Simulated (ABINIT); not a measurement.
**LiBr (Fm-3m): changed settings of a GW run in ABINIT**

A base run on LiBr (Fm-3m), then changed inputs.

Program: ABINIT 10.8.3. Level of theory: PBE and many-body steps on it, plane waves. Results are calculated unless marked as measured.

Most raw output is cut from this account.

## Step 1: The structure

It takes space group Fm-3m (No. 225, cubic). The conventional cell has a = 5.501 Å, b = 5.501 Å, c = 5.501 Å, α = 90.00°, β = 90.00°, γ = 90.00°. Nearest to Li lie 6 Br at 2.75 Å. Br has 6 Li at 2.75 Å nearest. Farther neighbours and most contacts between anions are not listed.

The cell and positions come from the Crystallography Open Database and are kept as given unless a step says otherwise.

## Step 2: Screening, 6×6×6 mesh, 161 bands, screening to 217.7 eV

This step: ABINIT 10.8.3; RPA screening on PBE, plane waves, norm-conserving pseudopotentials.

The RPA dielectric matrix is built and inverted for each q.

Contents of run.abi:

```
acell 3*1.0 Angstrom
rprim 
  0.000000000000 2.750650000000 2.750650000000
  2.750650000000 0.000000000000 2.750650000000
  2.750650000000 2.750650000000 0.000000000000
ntypat 2
znucl 3 35
natom 2
typat 1 2
xred 
  0.000000000000 0.000000000000 0.000000000000
  0.500000000000 0.500000000000 0.500000000000
pp_dirpath "pseudos"
pseudos "Li.upf, Br.upf"
ecut 33
ngkpt 6 6 6
nshiftk 1
shiftk 0 0 0
kptopt 1
chksymbreak 0
istwfk *1
occopt 1
irdwfk 1
optdriver 3
nband 161
ecuteps 8
inclvkb 2
awtr 1
symchi 1
indata_prefix "in"
outdata_prefix "out"
tmpdata_prefix "tmp"
```

Launch:

```bash
OMP_NUM_THREADS=1 mpirun -n 4 abinit run.abi > log
```

It took 2.6 min on 4 MPI ranks of Intel Xeon Platinum 8488C (Sapphire Rapids), shared host; peak memory 1.8 GiB; 10 min of CPU time.

This step gave:

```yaml
eps_infinity_with_local_fields_on_this_mesh_along_the_program_s_q_direction: 3.170
the_same_without_local_fields: 3.770
plasma_frequency: 18.20 eV
plane_waves_in_the_screening_matrix: 307
```

Local fields lower ε∞ by 16 %.

## Step 3: Base

The self-energy is evaluated for the states that the input lists, and the levels follow from it, in one-shot runs by the linearised quasiparticle equation.

This step: G0W0 on PBE, plane waves, norm-conserving pseudopotentials.

run.abi: that of step 2 with these lines changed.

```diff
@@ -23,8 +23,15 @@
 irdwfk 1
-optdriver 3
+optdriver 4
 nband 161
+gwcalctyp 0
+ecutsigx 33
+symsigma 1
+nkptgw 1
+kptgw 
+  0.0000000000 0.0000000000 0.0000000000
+bdgw 
+  3 9
 ecuteps 8
-inclvkb 2
-awtr 1
-symchi 1
+irdscr 1
+ppmodel 1
 indata_prefix "in"
```

It took 25 s on 4 MPI ranks; peak memory 1.9 GiB; 98 s of CPU time.

Numbers from this step:

| Property | Result |
| --- | --- |
| G0W0 gap on the points computed | 7.106 eV |
| starting gap on the mesh | 4.938 eV |
| k of the valence top | 0, 0, 0 |
| k of the conduction bottom | 0, 0, 0 |
| Z at the valence top | 0.805 |
| Z at the conduction bottom | 0.841 |
| least direct G0W0 gap on the computed points | 7.106 eV |

The gap on the mesh goes from 4.94 eV to 7.11 eV, a correction of +2.17 eV.

## Step 4: Exchange cutoff

run.abi: that of step 3 with these lines changed.

```diff
@@ -26,3 +26,3 @@
 gwcalctyp 0
-ecutsigx 33
+ecutsigx 5
 symsigma 1
```

Elapsed: 8.4 s, on 4 MPI ranks; peak memory 1.1 GiB; 32 s of CPU time.

This step gave:

- G0W0 gap on the points computed: 7.211 eV
- starting gap on the mesh: 4.938 eV
- k of the valence top: 0, 0, 0
- k of the conduction bottom: 0, 0, 0
- Z at the valence top: 0.805
- Z at the conduction bottom: 0.841
- least direct G0W0 gap on the computed points: 7.211 eV

## Step 5: Smaller part of the screening matrix

run.abi: that of step 4 with these lines changed.

```diff
@@ -26,3 +26,3 @@
 gwcalctyp 0
-ecutsigx 5
+ecutsigx 33
 symsigma 1
@@ -33,3 +33,3 @@
   3 9
-ecuteps 8
+ecuteps 2
 irdscr 1
```

The job ended after 4.3 s (4 MPI ranks; peak memory 0.56 GiB; 16 s of CPU time).

This step gave:

```yaml
g0w0_gap_on_the_points_computed: 6.756 eV
starting_gap_on_the_mesh: 4.938 eV
k_of_the_valence_top: 0, 0, 0
k_of_the_conduction_bottom: 0, 0, 0
z_at_the_valence_top: 0.82
z_at_the_conduction_bottom: 0.844
least_direct_g0w0_gap_on_the_computed_points: 6.756 eV
```

## Step 6: Fewer bands in the self-energy

run.abi: that of step 5 with these lines changed.

```diff
@@ -24,3 +24,3 @@
 optdriver 4
-nband 161
+nband 15
 gwcalctyp 0
@@ -33,3 +33,3 @@
   3 9
-ecuteps 2
+ecuteps 8
 irdscr 1
```

The job ended after 4.8 s (4 MPI ranks; peak memory 0.9 GiB; 18 s of CPU time).

Numbers from this step:

```
G0W0 gap on the points computed              : 6.731 eV
starting gap on the mesh                     : 4.938 eV
k of the valence top                         : 0, 0, 0
k of the conduction bottom                   : 0, 0, 0
Z at the valence top                         : 0.816
Z at the conduction bottom                   : 0.849
least direct G0W0 gap on the computed points : 6.731 eV
```

## Step 7: No symmetry in the self-energy

run.abi: that of step 6 with these lines changed.

```diff
@@ -24,6 +24,6 @@
 optdriver 4
-nband 15
+nband 161
 gwcalctyp 0
 ecutsigx 33
-symsigma 1
+symsigma 0
 nkptgw 1
```

It took 3.9 min on 4 MPI ranks; peak memory 2 GiB; 16 min of CPU time.

Numbers from this step:

| Item | Value |
| --- | --- |
| G0W0 gap on the points computed | 7.106 eV |
| starting gap on the mesh | 4.938 eV |
| k of the valence top | 0, 0, 0 |
| k of the conduction bottom | 0, 0, 0 |
| least direct G0W0 gap on the computed points | 7.106 eV |

Against G0W0 in ABINIT (6×6×6 mesh, 161 bands, screening to 217.7 eV, Godby-Needs plasmon pole), the gap moves by +0.000 eV.

## Step 8: More bands than the file holds

run.abi: that of step 7 with these lines changed.

```diff
@@ -24,6 +24,6 @@
 optdriver 4
-nband 161
+nband 483
 gwcalctyp 0
 ecutsigx 33
-symsigma 0
+symsigma 1
 nkptgw 1
```

It took 1.9 s on 4 MPI ranks; peak memory 0.06 GiB.

The run stopped with an error after 1.9 s.

The program's words: Number of bands stored WFK file is less than required. WFK mband: 169, self-energy nband: 483

The fault put into this input: more bands than the file holds.

## Step 9: Contour deformation on a plasmon-pole file

run.abi: that of step 8 with these lines changed.

```diff
@@ -24,4 +24,4 @@
 optdriver 4
-nband 483
-gwcalctyp 0
+nband 161
+gwcalctyp 2
 ecutsigx 33
@@ -35,3 +35,2 @@
 irdscr 1
-ppmodel 1
 indata_prefix "in"
```

The job ended after 2.5 s (4 MPI ranks; peak memory 0.26 GiB).

The run stopped with an error after 2.5 s.

The fault put into this input: contour deformation on a plasmon-pole file.

## Step 10: The runs together

Times are wall times on 4 MPI ranks of Intel Xeon Platinum 8488C (Sapphire Rapids), shared host, good to a factor of about two. A run's time includes the screening step that it read.

| run | mesh | bands | screening cutoff (eV) | DFT gap (eV) | gap on the mesh (eV) | direct (eV) | ε∞ used | time |
| --- | --- | --- | --- | --- | --- | --- | --- | --- |
| base | 6×6×6 | 161 | 217.7 | 4.938 | 7.106 | 7.106 | 3.17 | 3 min |
| exchange cutoff | 6×6×6 | 161 | 217.7 | 4.938 | 7.211 | 7.211 | 3.17 | 2.7 min |
| smaller part of the screening matrix | 6×6×6 | 161 | 54.4 | 4.938 | 6.756 | 6.756 | 3.17 | 2.7 min |
| fewer bands in the self-energy | 6×6×6 | 15 | 217.7 | 4.938 | 6.731 | 6.731 | 3.17 | 2.7 min |
| no symmetry in the self-energy | 6×6×6 | 161 | 217.7 | 4.938 | 7.106 | 7.106 | 3.17 | 6.5 min |

## Step 11: Results

| Property | Result |
| --- | --- |
| base | 7.106 eV |
| exchange cutoff | 7.211 eV |
| smaller part of the screening matrix | 6.756 eV |
| fewer bands in the self-energy | 6.731 eV |
| no symmetry in the self-energy | 7.106 eV |
| known limits | not at the basis limit; no spin-orbit coupling |

**Reading.** Exchange cutoff: +0.105 eV against base (keys changed: ecutsigx). Smaller part of the screening matrix: −0.350 eV against base (keys changed: ecuteps). Fewer bands in the self-energy: −0.375 eV against base (keys changed: nband). No symmetry in the self-energy: no change against base (keys changed: symsigma). Bands and cutoff are finite, so the gap is not at the basis limit. The miss can reach some tenths of an eV and take either sign; the mesh is an error of its own. In the G0W0 runs levels were corrected at 1 k point alone, so a gap called «on the mesh» is the least over those, and an edge elsewhere would be missed. The many-body steps are scalar-relativistic: spin-orbit coupling is not in them.

[Paths, hosts, dates, memory and timing lines, banners, echoed tables and standing remarks are left out of the program output.]

[Logs are printed without paths, hosts, clocks, repeated set-up lines and the standing remarks that a program may print on its own settings, such as how far it seeks lower states.]

[Runs of the session that timed out or met a known fault of the program may be left out.]

[Hosts, paths, dates, database ids (printed as entryN), source tags and the programs' standing remarks are cut or masked in the printed files.]

[G0W0 gaps are taken among the corrected bands and points alone; a level outside them can change the order at an edge.]

[Where the unnamed code stands beside ABINIT at settings called matched, ABINIT's density can come from a denser mesh and the files from another edition; pairs whose starting gaps differed by over 0.03 eV were left out, so agreement reads better than it is.]
